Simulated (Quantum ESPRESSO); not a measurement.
# MgO (Periclase): functionals and potentials for phonons, part 2 of 4

How much do the vibrations of MgO (Periclase) move from one level of theory to another?

Quantum ESPRESSO 7.5; DFT LDA, scalar-relativistic, plane waves, PseudoDojo norm-conserving pseudopotentials.

So far. Step 2 (A probe with smearing): A gap of 4.7 eV opens on this mesh, so the crystal is taken as an insulator; the start stands at -6.5 GPa. Step 4 (Self-consistent run for the response): The cell stands at -0.065 GPa, close enough for phonons.

The database entry behind the starting cell differs from later determinations by our own check (about 0.1 % long), so it need not match the best structure at ambient conditions.

### Step 5. Linear response at Γ

At q = 0 one unit cell holds all displacements; symmetry groups them into irreducible representations that are solved one by one. The response to a field gives ε∞ and the Born charges, which polar modes need.

File ph.in:

```
phonons
&inputph
   prefix = 'x'
   outdir = './tmp'
   fildyn = 'g.dyn'
   tr2_ph = 1.0d-18
   epsil = .true.
/
0.000000000000 0.000000000000 0.000000000000
```

Started as:

```bash
$ OMP_NUM_THREADS=1 mpirun -n 4 ph.x -nk 4 -in ph.in > ph.out
```

Output:

```text
[banners, grids, parts of the stress and lines that vanish by symmetry left out]
[banner, memory and clock lines left out]
Program PHONON v.7.5

     ./tmp/x.save/

     IMPORTANT: XC functional enforced from input :
     Exchange-correlation= PW
                           (   1   4   0   0   0   0   0)
     Any further DFT definition will be discarded
     Please, verify this is what you really want

     G-vector sticks info

     Reading collected, re-writing distributed wavefunctions in ./tmp/

     Number and degeneracy of irreps per q-point
       N         xq(1)         xq(2)         xq(3)   N irreps
       1   0.000000000   0.000000000   0.000000000       2
        3   3

     Calculation of q =    0.0000000   0.0000000   0.0000000

     phonons

     bravais-lattice index     =            0
     lattice parameter (alat)  =       5.5592  a.u.
     unit-cell volume          =     121.4836 (a.u.)^3
     number of atoms/cell      =            2
     number of atomic types    =            2
     kinetic-energy cut-off    =      84.0000  Ry
     charge density cut-off    =     336.0000  Ry
     convergence threshold     =      1.0E-18
     beta                      =       0.7000
     number of iterations used =            4
     Exchange-correlation= PW
                           (   1   4   0   0   0   0   0)

     celldm(1)=    5.55918  celldm(2)=    0.00000  celldm(3)=    0.00000
     celldm(4)=    0.00000  celldm(5)=    0.00000  celldm(6)=    0.00000

     crystal axes: (cart. coord. in units of alat)
               a(1) = (  0.0000  0.7071  0.7071 )
               a(2) = (  0.7071  0.0000  0.7071 )
               a(3) = (  0.7071  0.7071  0.0000 )

     reciprocal axes: (cart. coord. in units 2 pi/alat)
               b(1) = ( -0.7071  0.7071  0.7071 )
               b(2) = (  0.7071 -0.7071  0.7071 )
               b(3) = (  0.7071  0.7071 -0.7071 )

     Atoms inside the unit cell:

     Cartesian axes

     site n.  atom      mass           positions (alat units)
        1  Mg     24.3050   tau(    1) = (    0.00000    0.00000    0.00000  )
        2  O      15.9990   tau(    2) = (    0.70711    0.70711    0.70711  )

     Computing dynamical matrix for
                    q = (   0.0000000   0.0000000   0.0000000 )

     49 Sym.Ops. (with q -> -q+G )

     G cutoff =  263.0275  (  12627 G-vectors)     FFT grid: ( 36, 36, 36)
     number of k points=    29
                       cart. coord. in units 2pi/alat
        k(    1) = (   0.0000000   0.0000000   0.0000000), wk =   0.0039062
        k(    2) = (   0.0883883   0.0883883  -0.0883883), wk =   0.0312500
        k(    3) = (   0.1767767   0.1767767  -0.1767767), wk =   0.0312500
        [... further k-points left out ...]

     PseudoPot. # 1 for Mg read from file:
     ./pseudo/Mg.upf
     Pseudo is Norm-conserving, Zval = 10.0
     Using radial grid of 1510 points,  4 beta functions with:
                l(1) =   0
                l(2) =   0
                l(3) =   1
                l(4) =   1

     PseudoPot. # 2 for O  read from file:
     ./pseudo/O.upf
     Pseudo is Norm-conserving + core correction, Zval =  6.0
     Using radial grid of  926 points,  5 beta functions with:
                l(1) =   0
                l(2) =   0
                l(3) =   1
                l(4) =   1
                l(5) =   2

     Mode symmetry, O_h (m-3m)  point group:

     Electric field:
     Dielectric constant
     Born effective charges as d Force / d E

     Atomic displacements:
     There are    2 irreducible representations

     Representation     1      3 modes -  To be done

     Representation     2      3 modes -  To be done

     Alpha used in Ewald sum =   2.8000

     Electric Fields Calculation

      iter #   1   av.it.:   6.0
      thresh= 1.000E-02 alpha_mix =  0.700 |ddv_scf|^2 =  1.727E-08

      iter #   2   av.it.:  11.2
      thresh= 1.314E-05 alpha_mix =  0.700 |ddv_scf|^2 =  1.869E-10

      iter #   3   av.it.:  11.4
      thresh= 1.367E-06 alpha_mix =  0.700 |ddv_scf|^2 =  1.303E-11

      iter #   4   av.it.:  11.5
      thresh= 3.610E-07 alpha_mix =  0.700 |ddv_scf|^2 =  1.757E-13

      iter #   5   av.it.:  11.4
      thresh= 4.192E-08 alpha_mix =  0.700 |ddv_scf|^2 =  6.449E-16

      iter #   6   av.it.:  11.5
      thresh= 2.539E-09 alpha_mix =  0.700 |ddv_scf|^2 =  2.340E-18

      iter #   7   av.it.:  11.9
      thresh= 1.530E-10 alpha_mix =  0.700 |ddv_scf|^2 =  4.535E-20

     End of electric fields calculation

          Dielectric constant in cartesian axis

          (       3.171220382      -0.000000000      -0.000000000 )
          (      -0.000000000       3.171220382      -0.000000000 )
          (      -0.000000000      -0.000000000       3.171220382 )

          Effective charges (d Force / dE) in cartesian axis without acoustic sum rule applied (asr)

           atom    1  Mg    Mean Z*:        1.97200
      Ex  (        1.97200       -0.00000       -0.00000 )
      Ey  (       -0.00000        1.97200       -0.00000 )
      Ez  (       -0.00000       -0.00000        1.97200 )
           atom    2  O     Mean Z*:       -1.97159
      Ex  (       -1.97159       -0.00000       -0.00000 )
      Ey  (       -0.00000       -1.97159       -0.00000 )
      Ez  (       -0.00000       -0.00000       -1.97159 )

          Effective charges Sum: Mean:        0.00041
              0.00041       -0.00000       -0.00000
             -0.00000        0.00041       -0.00000
             -0.00000       -0.00000        0.00041

          Effective charges (d Force / dE) in cartesian axis with asr applied:
           atom    1  Mg    Mean Z*:        1.97179
      E*x (        1.97179        0.00000        0.00000 )
      E*y (        0.00000        1.97179       -0.00000 )
      E*z (        0.00000       -0.00000        1.97179 )
           atom    2  O     Mean Z*:       -1.97179
      E*x (       -1.97179       -0.00000       -0.00000 )
      E*y (       -0.00000       -1.97179        0.00000 )
      E*z (       -0.00000        0.00000       -1.97179 )

     Representation #   1 modes #   1   2   3

     Self-consistent Calculation

      iter #   1   av.it.:   6.8
      thresh= 1.000E-02 alpha_mix =  0.700 |ddv_scf|^2 =  1.123E-06

      iter #   2   av.it.:  11.4
      thresh= 1.060E-04 alpha_mix =  0.700 |ddv_scf|^2 =  5.878E-09

      iter #   3   av.it.:  11.6
      thresh= 7.667E-06 alpha_mix =  0.700 |ddv_scf|^2 =  1.341E-10

      iter #   4   av.it.:  11.4
      thresh= 1.158E-06 alpha_mix =  0.700 |ddv_scf|^2 =  1.064E-12

      iter #   5   av.it.:  11.7
      thresh= 1.032E-07 alpha_mix =  0.700 |ddv_scf|^2 =  8.551E-16

      iter #   6   av.it.:  12.0
      thresh= 2.924E-09 alpha_mix =  0.700 |ddv_scf|^2 =  2.087E-17

      iter #   7   av.it.:  12.1
      thresh= 4.569E-10 alpha_mix =  0.700 |ddv_scf|^2 =  9.097E-20

     End of self-consistent calculation

     Convergence has been achieved

     Representation #   2 modes #   4   5   6

     Self-consistent Calculation

      iter #   1   av.it.:   8.0
      thresh= 1.000E-02 alpha_mix =  0.700 |ddv_scf|^2 =  4.370E-06

      iter #   2   av.it.:  11.9
      thresh= 2.090E-04 alpha_mix =  0.700 |ddv_scf|^2 =  1.826E-08

      iter #   3   av.it.:  12.5
      thresh= 1.351E-05 alpha_mix =  0.700 |ddv_scf|^2 =  8.719E-11

      iter #   4   av.it.:  12.2
      thresh= 9.338E-07 alpha_mix =  0.700 |ddv_scf|^2 =  5.192E-12

      iter #   5   av.it.:  12.1
      thresh= 2.279E-07 alpha_mix =  0.700 |ddv_scf|^2 =  2.984E-14

      iter #   6   av.it.:  12.0
      thresh= 1.727E-08 alpha_mix =  0.700 |ddv_scf|^2 =  4.349E-17

      iter #   7   av.it.:  11.8
      thresh= 6.594E-10 alpha_mix =  0.700 |ddv_scf|^2 =  3.111E-18

      iter #   8   av.it.:  12.4
      thresh= 1.764E-10 alpha_mix =  0.700 |ddv_scf|^2 =  5.515E-21

     End of self-consistent calculation

     Convergence has been achieved

     Number of q in the star =    1
     List of q in the star:
          1   0.000000000   0.000000000   0.000000000

          Dielectric constant in cartesian axis

          (       3.171220382      -0.000000000      -0.000000000 )
          (      -0.000000000       3.171220382      -0.000000000 )
          (      -0.000000000      -0.000000000       3.171220382 )

          Effective charges (d Force / dE) in cartesian axis without acoustic sum rule applied (asr)

           atom    1  Mg    Mean Z*:        1.97200
      Ex  (        1.97200       -0.00000       -0.00000 )
      Ey  (       -0.00000        1.97200       -0.00000 )
      Ez  (       -0.00000       -0.00000        1.97200 )
           atom    2  O     Mean Z*:       -1.97159
      Ex  (       -1.97159       -0.00000       -0.00000 )
      Ey  (       -0.00000       -1.97159       -0.00000 )
      Ez  (       -0.00000       -0.00000       -1.97159 )

          Effective charges Sum: Mean:        0.00041
              0.00041       -0.00000       -0.00000
             -0.00000        0.00041       -0.00000
             -0.00000       -0.00000        0.00041

          Effective charges (d Force / dE) in cartesian axis with asr applied:
           atom    1  Mg    Mean Z*:        1.97179
      E*x (        1.97179        0.00000        0.00000 )
      E*y (        0.00000        1.97179       -0.00000 )
      E*z (        0.00000       -0.00000        1.97179 )
           atom    2  O     Mean Z*:       -1.97179
      E*x (       -1.97179       -0.00000       -0.00000 )
      E*y (       -0.00000       -1.97179        0.00000 )
      E*z (       -0.00000        0.00000       -1.97179 )

     Diagonalizing the dynamical matrix

     q = (    0.000000000   0.000000000   0.000000000 )

 **************************************************************************
     freq (    1) =       0.099901 [THz] =       3.332325 [cm-1]
     freq (    2) =       0.099901 [THz] =       3.332325 [cm-1]
     freq (    3) =       0.099901 [THz] =       3.332325 [cm-1]
     freq (    4) =      12.266394 [THz] =     409.162860 [cm-1]
     freq (    5) =      12.266394 [THz] =     409.162860 [cm-1]
     freq (    6) =      12.266394 [THz] =     409.162860 [cm-1]
 **************************************************************************

     Mode symmetry, O_h (m-3m)  point group:

     freq (   1-   3) =          3.3  [cm-1]   --> T_1u G_15  G_4- I
     freq (   4-   6) =        409.2  [cm-1]   --> T_1u G_15  G_4- I
```

Wall time 57 s (4 MPI ranks of Arm Neoverse V1, shared host).

Read from the output:

```
miss of the charge sum rule                                       : 4.10e-4 e
largest acoustic frequency at the zone centre before the sum rule : 3.33 cm⁻¹
highest optical zone-centre mode (no LO-TO term)                  : 409.2 cm⁻¹
lowest optical zone-centre mode                                   : 409.2 cm⁻¹
mean high-frequency dielectric constant                           : 3.171
largest Born charge in size (third of the trace)                  : 1.972 e
```

Born charge (rows field, columns displacement), before the sum rule (e), principal values of the symmetric part by kind of site:

| atom | atoms with these values | low | middle | high | mean |
| --- | --- | --- | --- | --- | --- |
| Mg1 | 1 | 1.97 | 1.97 | 1.97 | 1.97 |
| O2 | 1 | -1.97 | -1.97 | -1.97 | -1.97 |

In full for Mg1:

```
1.97 0.00 0.00
0.00 1.97 0.00
0.00 0.00 1.97
```

High-frequency dielectric tensor:

```
3.17 0.00 0.00
0.00 3.17 0.00
0.00 0.00 3.17
```

The acoustic modes at Γ come out as far as 3.3 cm⁻¹ from zero, where they should vanish, a small numerical error; the Born charges miss their sum rule by 4.1e-4 e, which is good.

### Step 6. Zone-centre analysis

A rigid shift of the crystal must cost nothing, but grids and finite bases break this; the acoustic sum rule is imposed before the matrix is diagonalised again. With Born charges the intensities follow, and the static dielectric tensor.

File dynmat.in:

```
&input
   fildyn = 'g.dyn'
   asr = 'simple'
   fileig = 'dynmat.eig'
   lperm = .true.
/
```

Started as:

```bash
$ dynmat.x -in dynmat.in > dynmat.out
```

Output:

```text
[banner, memory and clock lines left out]
Program DYNMAT v.7.5

     Reading Dynamical Matrix from file g.dyn
     ...Force constants read
     ...epsilon and Z* read
     A direction for q was not specified:TO-LO splitting will be absent

     Polarizability (A^3 units)
     multiply by 0.580134 for Clausius-Mossotti correction
         3.110391   -0.000000   -0.000000
        -0.000000    3.110391   -0.000000
        -0.000000   -0.000000    3.110391

     IR activities are in (D/A)^2/amu units

# mode   [cm-1]    [THz]      IR
    1     -0.00   -0.0000    0.0000
    2     -0.00   -0.0000    0.0000
    3     -0.00   -0.0000    0.0000
    4    409.16   12.2662    9.2972
    5    409.16   12.2662    9.2972
    6    409.16   12.2662    9.2972

Electronic dielectric permittivity tensor (relative, adimensional)
         3.171220   -0.000000   -0.000000
        -0.000000    3.171220   -0.000000
        -0.000000   -0.000000    3.171220

 ... with zone-center polar mode contributions
         9.750852    0.000000    0.000000
         0.000000    9.750852    0.000000
         0.000000    0.000000    9.750852
```

Run time: 0.46 s. Hardware: 1 thread.

Read from the output:

```
mean static dielectric constant : 9.751
```

Unit eigenvectors of the mass-weighted matrix after the sum rule; no LO-TO term. Modes at Γ, with each element's share of the kinetic energy:

| mode | frequency (cm⁻¹) | symmetry | Mg % | O % |
| --- | --- | --- | --- | --- |
| 1 | 0.0 | acoustic | 60 | 40 |
| 2 | 0.0 | acoustic | 60 | 40 |
| 3 | 0.0 | acoustic | 60 | 40 |
| 4 | 409.2 | T1u | 40 | 60 |
| 5 | 409.2 | T1u | 40 | 60 |
| 6 | 409.2 | T1u | 40 | 60 |

Displacements in mode 5 (409.2 cm⁻¹), the largest set to 1:
```
Mg1  0.00  0.00 -0.66
O2   0.00  0.00  1.00
```

Degenerate modes summed, no LO-TO term. Infrared lines, with heights relative to the strongest:

| position (cm⁻¹) | lines merged | label | IR intensity, relative |
| --- | --- | --- | --- |
| 409 | 3 | T1u | 100 |

Static dielectric tensor (ions relaxed, fixed cell):

```
9.75 0.00 0.00
0.00 9.75 0.00
0.00 0.00 9.75
```

The rule moves no optical mode by more than 0.1 cm⁻¹.

### Step 7. Modes along a direction of q (1 0 0)

A longitudinal polar mode sets up a macroscopic field that stiffens it; the term hangs on the direction from which q goes to zero.

File dynmat.in:

```
&input
   fildyn = 'g.dyn'
   asr = 'simple'
   fileig = 'dynmat.eig'
   q(1) = 1.0
   q(2) = 0.0
   q(3) = 0.0
/
```

Started as:

```bash
$ dynmat.x -in dynmat.in > dynmat.out
```

Output:

```text
[banner, memory and clock lines left out]
Program DYNMAT v.7.5

     Reading Dynamical Matrix from file g.dyn
     ...Force constants read
     ...epsilon and Z* read

     Polarizability (A^3 units)
     multiply by 0.580134 for Clausius-Mossotti correction
         3.110391   -0.000000   -0.000000
        -0.000000    3.110391   -0.000000
        -0.000000   -0.000000    3.110391

     IR activities are in (D/A)^2/amu units

# mode   [cm-1]    [THz]      IR
    1     -0.00   -0.0000    0.0000
    2     -0.00   -0.0000    0.0000
    3      0.00    0.0000    0.0000
    4    409.16   12.2662    9.2972
    5    409.16   12.2662    9.2972
    6    717.46   21.5090    9.2972
```

Elapsed: 0.46 s, on 1 thread.

Read from the output:

- highest mode moved by the LO-TO term: 717.5 cm⁻¹

Zone-centre frequencies as printed; negative means imaginary. Modes:

| mode | frequency (cm⁻¹) |
| --- | --- |
| 1 | 0 |
| 2 | 0 |
| 3 | 0 |
| 4 | 409.2 |
| 5 | 409.2 |
| 6 | 717.5 |

The field moves one mode, from 409 to 718 cm⁻¹; the others stay.

### Step 8. Relaxing the cell and atoms, PBE, PseudoDojo NC

Each level has its own equilibrium cell, and frequencies belong to that cell.

The potential files change with the level, under the same file names as before.

This step: DFT PBE, scalar-relativistic, plane waves, PseudoDojo norm-conserving pseudopotentials (Quantum ESPRESSO 7.5).

File relax.in:

```
&control
   calculation = 'vc-relax'
   prefix = 'x'
   outdir = './tmp'
   pseudo_dir = './pseudo'
   tprnfor = .true.
   tstress = .true.
   forc_conv_thr = 2.0d-05
   etot_conv_thr = 1.0d-07
   nstep = 40
/
&system
   ibrav = 0
   nat = 2
   ntyp = 2
   ecutwfc = 101
   occupations = 'fixed'
   nbnd = 10
/
&electrons
   conv_thr = 1.0d-11
   mixing_beta = 0.7
   electron_maxstep = 100
/
&ions
/
&cell
   press_conv_thr = 0.2
/
ATOMIC_SPECIES
 Mg     24.3050  Mg.upf
 O      15.9990  O.upf
CELL_PARAMETERS angstrom
     0.000000000    2.080161141    2.080161141
     2.080161141    0.000000000    2.080161141
     2.080161141    2.080161141    0.000000000
ATOMIC_POSITIONS crystal
 Mg     0.000000000   0.000000000   0.000000000
 O      0.500000000   0.500000000   0.500000000
K_POINTS automatic
 8 8 8 0 0 0
```

Started as:

```bash
$ OMP_NUM_THREADS=1 mpirun -n 4 pw.x -nk 4 -in relax.in > relax.out
```

Output:

```text
[banners, grids, parts of the stress and lines that vanish by symmetry left out]
[banner, memory and clock lines left out]
Program PWSCF v.7.5

[...]
kinetic-energy cutoff     =     101.0000  Ry
     charge density cutoff     =     404.0000  Ry
     scf convergence threshold =      1.0E-11
[...]
energy convergence thresh.=      1.0E-07
     force convergence thresh. =      2.0E-05
     press convergence thresh. =      2.0E-01
     Exchange-correlation= PBE
                           (   1   4   3   4   0   0   0)
[...]
48 Sym. Ops., with inversion, found
[...]
number of k points=    29
[...]
End of self-consistent calculation
[...]
highest occupied, lowest unoccupied level (ev):     8.5184   13.6578
!    total energy              =    -152.09965169 Ry
[...]
convergence has been achieved in  10 iterations
[...]
kinetic-energy cutoff     =     101.0000  Ry
     charge density cutoff     =     404.0000  Ry
     scf convergence threshold =      1.0E-13
[...]
press convergence thresh. =      2.0E-01
     Exchange-correlation= PBE
                           (   1   4   3   4   0   0   0)
[...]
48 Sym. Ops., with inversion, found
[...]
number of k points=    29
[...]
End of self-consistent calculation
[...]
highest occupied, lowest unoccupied level (ev):     7.7038   12.1932
!    total energy              =    -152.10265742 Ry
[...]
convergence has been achieved in  13 iterations
[...]
atom    1 type  1   force =     0.00000000    0.00000000    0.00000000
     atom    2 type  2   force =     0.00000000    0.00000000    0.00000000
     Total force =     0.000000     Total SCF correction =     0.000000
[...]
total   stress  (Ry/bohr**3)                   (kbar)     P=        0.06
[...]
XML data file, charge density, pseudopotentials, collected wavefunctions
```

Wall time 16 s (4 MPI ranks); 64 s of CPU time.

The steps of the relaxation:

| step | energy less that of the first step (eV) | largest force (eV/Å) | pressure (GPa) | volume (Å³) |
| --- | --- | --- | --- | --- |
| 1 | 0.0000 | 0.0000 | 11.27 | 18.00 |
| 2 | -0.0401 | 0.0000 | 1.38 | 19.06 |
| 3 | -0.0408 | 0.0000 | 0.13 | 19.21 |
| 4 | -0.0408 | 0.0000 | 0.00 | 19.23 |
| 5 | -0.0408 | 0.0000 | 0.00 | 19.23 |
| 6 | -0.0409 | 0.0000 | 0.01 | 19.23 |

| conventional cell, symmetrised | before | after | change |
| --- | --- | --- | --- |
| a (Å) | 4.160 | 4.253 | +2.2 % |
| b (Å) | 4.160 | 4.253 | +2.2 % |
| c (Å) | 4.160 | 4.253 | +2.2 % |
| volume (Å³/atom) | 9.00 | 9.62 | +6.8 % |

Final coordinates:

```
Mg O
1.0
     0.00000    2.12643    2.12643
     2.12643    0.00000    2.12643
     2.12643    2.12643    0.00000
Mg O
1 1
Direct
  0.00000 0.00000 0.00000
  0.50000 0.50000 0.50000
```

Numbers from this step:

```
volume per atom   : 9.615 Å³
pressure          : 0.006000 GPa
gap on the k-mesh : 4.489 eV
```

The volume changes by +6.8 % from the cell with which this run began.

[end of part 2 of 4]

[Host names and launcher messages were left out of these logs when they were recorded.]

[Logs are printed without paths, hosts, clocks, repeated set-up lines and the standing remarks that a program may print on its own settings, such as how far it seeks lower states.]

[Hosts, paths, dates, database ids (printed as entryN), source tags and the programs' standing remarks are cut or masked in the printed files.]
